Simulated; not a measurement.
# Band gap of Al2ZnO4 (Gahnite) from density functionals to GW, part 2 of 2

Wanted: a ladder of band gaps for Al2ZnO4 (Gahnite), from density functionals to G0W0.

Density functionals, hybrids and G0W0, plane waves, PAW. Known limits of the many-body steps: finite bands, screening cutoff and k mesh; no spin-orbit coupling in G0W0; d shells not analysed.

So far. Step 5 (PBE0 on the 4×4×4 mesh): Over mesh and listed points the gap is 6.688 eV, from k = (0.075, 0.075, 0.150) to k = Γ. The least direct gap found is 6.689 eV, at k = Γ. On the 4×4×4 mesh alone the same run gives 6.689 eV, so that mesh misses an edge of PBE0: 6.689 − 6.688 = +0.001 eV. PBE0 against HSE06: 6.688 − 5.956 = +0.732 eV, with the same mesh, files and cutoff, and both edges at the same k points.

In doubt: masses and optical values from hybrid runs of this build are listed as unsure (steps 7, 8), which bears on the screening that GW takes from such a start.

## (7) G0W0@HSE06, 4×4×4 mesh, 724 empty bands, screening to 180 eV, PAW set soft_1 files

This step: G0W0 on HSE06, plane waves, PAW; PAW set soft_1.

File input.yaml:

```yaml
crystal:
  lattice:
    - [0.0, 4.0427, 4.0427]
    - [4.0427, 0.0, 4.0427]
    - [4.0427, 4.0427, 0.0]
  atoms:
    - { symbol: Al, position: [0.125, 0.125, 0.125] }
    - { symbol: Al, position: [0.625, 0.125, 0.125] }
    - { symbol: Al, position: [0.125, 0.125, 0.625] }
    - { symbol: Al, position: [0.125, 0.625, 0.125] }
    - { symbol: Zn, position: [0.75, 0.75, 0.75] }
    - { symbol: Zn, position: [0.5, 0.5, 0.5] }
    - { symbol: O, position: [0.8894, 0.8894, 0.8894] }
    - { symbol: O, position: [0.9182, 0.3606, 0.3606] }
    - { symbol: O, position: [0.8894, 0.8894, 0.3318] }
    - { symbol: O, position: [0.3606, 0.9182, 0.3606] }
    - { symbol: O, position: [0.3318, 0.8894, 0.8894] }
    - { symbol: O, position: [0.3606, 0.3606, 0.3606] }
    - { symbol: O, position: [0.8894, 0.3318, 0.8894] }
    - { symbol: O, position: [0.3606, 0.3606, 0.9182] }
kpoints:
  mp_grid: { grid: [4, 4, 4] }
hamiltonian:
  xc: hse06
  pseudopotentials: { kind: paw, paw: { folder: soft_1 } }
scf:
  occupations: { method: fixed }
gw:
  n_empty_bands: 724
  ecut_chi: 180.0
  qp_bands: [v4, c4]
  qp_kpoints: band_edges
  screening: { model: contour_deformation }
```

On the command line:

```
> dft run input.yaml --threads 3 --pin off --max-ram 92160MiB --backend cuda --events-out ev --progress --plain --runs-dir out --devices 1 --max-vram 13GiB
```

Numbers of over 12 decimals in the logs are rounded to 6 here.

The log of the run:

```text
GPUs: using 1 of 1 available (devices: 1).
[...]
GPU FFT provider: cuFFT
GPU libraries: cuBLAS 13.8.2, cuFFT 12.4.0, cuSOLVER 12.3.4
Crystal: 14 atoms, lattice volume = 132.143 Å³
Basis set: ecut = 420 eV, 2637 PW (Γ)
Bands: 56, of which v1, the nominal top of the filled ones, is band 42 counted from 1 (41 counted from 0)
Symmetry: 48 space group operations
[...]
k-points: 8 of 64
[...]
0    45     15.9279    -7.5660    -3.8599   -12.0754  0.8726    16.5793    16.5774  root
     0    46     15.9279    -7.5660    -3.8599   -12.0754  0.8726    16.5793    16.5774  root
[...]
7    43     15.2355   -10.5389    -3.9287   -15.3989  0.8532    16.1710    16.1667  root
     7    44     15.2355   -10.5389    -3.9287   -15.3989  0.8532    16.1710    16.1667  root
     7    45     16.7772    -9.5365    -4.0112   -14.3870  0.8552    17.6203    17.6166  root
     7    46     16.7772    -9.5365    -4.0112   -14.3870  0.8552    17.6203    17.6166  root
[key lines of the parts left out:]
Free energy (F): -13345.458827 eV
Fermi energy:    6.176583 eV
```

Run time: 2.1 min. Hardware: 1 × NVIDIA H100 80GB HBM3 (shared by 6 runs) with 3 threads of AMD EPYC 7R13 (Zen 3), shared host; peak memory 2.7 GiB.

This step gave:

```
bands summed                                    : 766
RPA ε∞ on this mesh (eigenvalues)               : 2.793, 2.793, 2.793
plane waves in the screening matrix             : 725
G0W0 gap over the corrected points              : 7.363 eV
k of the valence top                            : 0, 0, 0
k of the conduction bottom                      : 0, 0, 0
starting gap on the mesh                        : 5.958 eV
Z at the valence top                            : 0.8225
Z at the conduction bottom                      : 0.8657
least direct G0W0 gap over the corrected points : 7.363 eV
```

Over all 8 irreducible mesh points the G0W0 gap is 7.363 eV, direct, at k = Γ. The HSE06 gap of this run on the mesh is 5.958 eV. The two states that bound the G0W0 gap lie that far apart at the start, so the correction of the gap is 7.363 − 5.958 = +1.405 eV. G0W0@HSE06 against G0W0@LDA with 766 bands: 7.363 − 6.590 = +0.773 eV, with the same mesh, files and cutoffs, and both edges at the same k points.

## (8) G0W0@PBE0, 4×4×4 mesh, 724 empty bands, screening to 180 eV, PAW set soft_1 files

This step: G0W0 on PBE0, plane waves, PAW; PAW set soft_1.

input.yaml, as its differences from that of step 7:

```diff
@@ -23,3 +23,3 @@
 hamiltonian:
-  xc: hse06
+  xc: pbe0
   pseudopotentials: { kind: paw, paw: { folder: soft_1 } }
```

The log of the run:

```text
GPUs: using 1 of 1 available (devices: 1).
[...]
GPU FFT provider: cuFFT
GPU libraries: cuBLAS 13.8.2, cuFFT 12.4.0, cuSOLVER 12.3.4
Crystal: 14 atoms, lattice volume = 132.143 Å³
Basis set: ecut = 420 eV, 2637 PW (Γ)
Bands: 56, of which v1, the nominal top of the filled ones, is band 42 counted from 1 (41 counted from 0)
Symmetry: 48 space group operations
[...]
k-points: 8 of 64
[...]
0    45     16.2782    -7.5725    -3.7659   -11.7284  0.8785    16.6689    16.6683  root
     0    46     16.2782    -7.5725    -3.7659   -11.7284  0.8785    16.6689    16.6683  root
[...]
7    43     15.6008   -10.5371    -3.8312   -15.0308  0.8600    16.2651    16.2633  root
     7    44     15.6008   -10.5371    -3.8312   -15.0308  0.8600    16.2651    16.2633  root
     7    45     17.1401    -9.5247    -3.9075   -14.0079  0.8621    17.7174    17.7159  root
     7    46     17.1401    -9.5247    -3.9075   -14.0079  0.8621    17.7174    17.7159  root
[key lines of the parts left out:]
Free energy (F): -13347.010791 eV
Fermi energy:    5.780592 eV
```

Elapsed: 1.7 min, on 1 × NVIDIA H100 80GB HBM3 (shared by 6 runs) with 3 threads; peak memory 2.7 GiB; 2.4 min of CPU time.

This step gave:

- bands summed: 766
- RPA ε∞ on this mesh (eigenvalues): 2.701, 2.701, 2.701
- plane waves in the screening matrix: 725
- G0W0 gap over the corrected points: 7.567 eV
- k of the valence top: 0, 0, 0
- k of the conduction bottom: 0, 0, 0
- starting gap on the mesh: 6.689 eV
- Z at the valence top: 0.8299
- Z at the conduction bottom: 0.8717
- least direct G0W0 gap over the corrected points: 7.567 eV

Over all 8 irreducible mesh points the G0W0 gap is 7.567 eV, direct, at k = Γ. The PBE0 gap of this run on the mesh is 6.689 eV. The two states that bound the G0W0 gap lie that far apart at the start, so the correction of the gap is 7.567 − 6.689 = +0.878 eV. G0W0@PBE0 against G0W0@HSE06 with 766 bands: 7.567 − 7.363 = +0.204 eV, with the same mesh, files and cutoffs, and both edges at the same k points.

## (9) All levels together

Each gap is the least one over the points named; times are wall times on shared hosts, not benchmarks. A G0W0 time includes the run's own self-consistent start. Runs with listed points see these and the mesh alone, so an edge that moves elsewhere is missed. Rows marked * are further runs, not shown as steps, whose inputs differ from the G0W0 step on the same start in the columns given; solver thresholds can differ too.

| level | mesh | files, cutoff | bands summed, screening | points | gap (eV) | valence top | conduction bottom | least direct gap (eV) | time |
| --- | --- | --- | --- | --- | --- | --- | --- | --- | --- |
| LDA | 6×6×6 | soft_1 PAW, 420 eV | - | mesh and path | 4.015 | (0.075, 0.075, 0.150) | Γ | 4.017 | 3.4 s |
| r2SCAN | 6×6×6 | soft_1 PAW, 500 eV | - | mesh and listed points | 4.738 | (0.075, 0.075, 0.150) | Γ | 4.739 | 8.9 s |
| HSE06 | 4×4×4 | soft_1 PAW, 420 eV | - | mesh and listed points | 5.956 | (0.075, 0.075, 0.150) | Γ | 5.958 | 35 s |
| PBE0 | 4×4×4 | soft_1 PAW, 420 eV | - | mesh and listed points | 6.688 | (0.075, 0.075, 0.150) | Γ | 6.689 | 30 s |
| G0W0@LDA* | 4×4×4 | soft_1 PAW, 420 eV | 161, 54 eV | all 8 irreducible mesh points | 6.551 | Γ | Γ | 6.551 | 15 s |
| G0W0@LDA* | 4×4×4 | soft_1 PAW, 420 eV | 378, 108 eV | all 8 irreducible mesh points | 6.483 | Γ | Γ | 6.483 | 21 s |
| G0W0@LDA | 4×4×4 | soft_1 PAW, 420 eV | 766, 180 eV | all 8 irreducible mesh points | 6.590 | Γ | Γ | 6.590 | 36 s |
| G0W0@LDA* | 2×2×2 | soft_1 PAW, 420 eV | 378, 108 eV | all 3 irreducible mesh points | 6.453 | Γ | Γ | 6.453 | 12 s |
| G0W0@HSE06 | 4×4×4 | soft_1 PAW, 420 eV | 766, 180 eV | all 8 irreducible mesh points | 7.363 | Γ | Γ | 7.363 | 2.1 min |
| G0W0@PBE0 | 4×4×4 | soft_1 PAW, 420 eV | 766, 180 eV | all 8 irreducible mesh points | 7.567 | Γ | Γ | 7.567 | 1.7 min |

## (10) Outcome

| Quantity | Value |
| --- | --- |
| LDA, over mesh and path | 4.015 eV |
| r2SCAN, over mesh and listed points | 4.738 eV |
| HSE06, over mesh and listed points | 5.956 eV |
| PBE0, over mesh and listed points | 6.688 eV |
| G0W0@LDA (766 bands, 4×4×4), over all 8 irreducible mesh points | 6.590 eV |
| G0W0@HSE06, over all 8 irreducible mesh points | 7.363 eV |
| G0W0@PBE0, over all 8 irreducible mesh points | 7.567 eV |
| known limits | finite bands, screening cutoff and k mesh; no spin-orbit coupling in G0W0; d shells not analysed |

In words: The rows run from 4.015 eV (LDA) to 7.567 eV (G0W0@PBE0). They differ in mesh, plane-wave cutoff, bands and screening cutoff of G0W0 and the points over which the gap was sought as well as in level, so only pairs that share these are like for like. PBE0 against HSE06: 6.688 − 5.956 = +0.732 eV, with the same mesh, files and cutoff, and both edges at the same k points. G0W0@HSE06 against G0W0@LDA with 766 bands: 7.363 − 6.590 = +0.773 eV, with the same mesh, files and cutoffs, and both edges at the same k points. G0W0@PBE0 against G0W0@HSE06 with 766 bands: 7.567 − 7.363 = +0.204 eV, with the same mesh, files and cutoffs, and both edges at the same k points. G0W0@LDA (766 bands, 4×4×4) moves the gap of its own start on the mesh by 6.590 − 4.017 = +2.573 eV, between the same two levels. Over mesh and path, LDA puts the valence top at k = (0.075, 0.075, 0.150), where no G0W0 correction was computed. The G0W0 gap over the whole zone is therefore not known from this run; at its settings it can only be equal to or under the 6.590 eV found, and no correction is carried over from another point. For the start itself the gap is 4.015 eV over mesh and path and 4.017 eV on the mesh of the G0W0 run, in runs that differ in mesh (6×6×6 and 4×4×4). G0W0@HSE06 moves the gap of its own start on the mesh by 7.363 − 5.958 = +1.405 eV, between the same two levels. Over mesh and listed points, HSE06 puts the valence top at k = (0.075, 0.075, 0.150), where no G0W0 correction was computed. The G0W0 gap over the whole zone is therefore not known from this run; at its settings it can only be equal to or under the 7.363 eV found, and no correction is carried over from another point. For the start itself the gap is 5.956 eV over mesh and listed points and 5.958 eV on the mesh of the G0W0 run. G0W0@PBE0 moves the gap of its own start on the mesh by 7.567 − 6.689 = +0.878 eV, between the same two levels. Over mesh and listed points, PBE0 puts the valence top at k = (0.075, 0.075, 0.150), where no G0W0 correction was computed. The G0W0 gap over the whole zone is therefore not known from this run; at its settings it can only be equal to or under the 7.567 eV found, and no correction is carried over from another point. For the start itself the gap is 6.688 eV over mesh and listed points and 6.689 eV on the mesh of the G0W0 run. For G0W0@LDA: from 161 bands and 54 eV to 766 bands and 180 eV the gap moves by 6.590 − 6.551 = +0.039 eV (rung by rung 6.551, 6.483, 6.590 eV); bands and screening cutoff rise together, so their parts are not told apart. The gap turns back along the series (6.551, 6.483, 6.590 eV), so no line is drawn and the limit is not known. The other G0W0 rows are shown at one basis each (766 bands), so their distance from the limit is not known here. With the 2×2×2 mesh in place of the 4×4×4 mesh and all else as in the G0W0@LDA row with 378 bands, the gap differs by 6.453 − 6.483 = −0.030 eV, and that of the start by 4.007 − 4.017 = −0.010 eV. The G0W0 runs are scalar-relativistic. One-shot GW is known to converge slowly in bands for compounds with shallow d shells. The cell holds Zn; the filling of the d shell and its place against the gap were not analysed here. G0W0@LDA runs of this series with other atomic data on the same mesh, not shown as steps, give 6.615 eV (hard PAW, 930 eV, 1140 bands, screening to 234 eV); where bands and cutoffs differ too, the part of the files is not isolated.

[Paths, hosts, dates, memory and timing lines, banners, echoed tables and standing remarks are left out of the program output.]

[Logs are printed without paths, hosts, clocks, repeated set-up lines and the standing remarks that a program may print on its own settings, such as how far it seeks lower states.]

[Runs of the session that timed out or met a known fault of the program may be left out.]

[Cells called generated may have been cut or substituted from an entry of the Crystallography Open Database or the Materials Project.]

[Hosts, paths, dates, database ids (printed as entryN), source tags and the programs' standing remarks are cut or masked in the printed files.]

[Where an RPA ε∞ is given, it is that of the G0W0 mesh and is not shown converged in it. Names of k-points follow the symmetry that the program found, which can be lower than the space group named. Band edges on a path are those of the sampled points; other points can move an edge, and change direct to indirect where valleys lie close.]

[Hybrid gaps are those of their k-mesh and are not shown converged in it.]
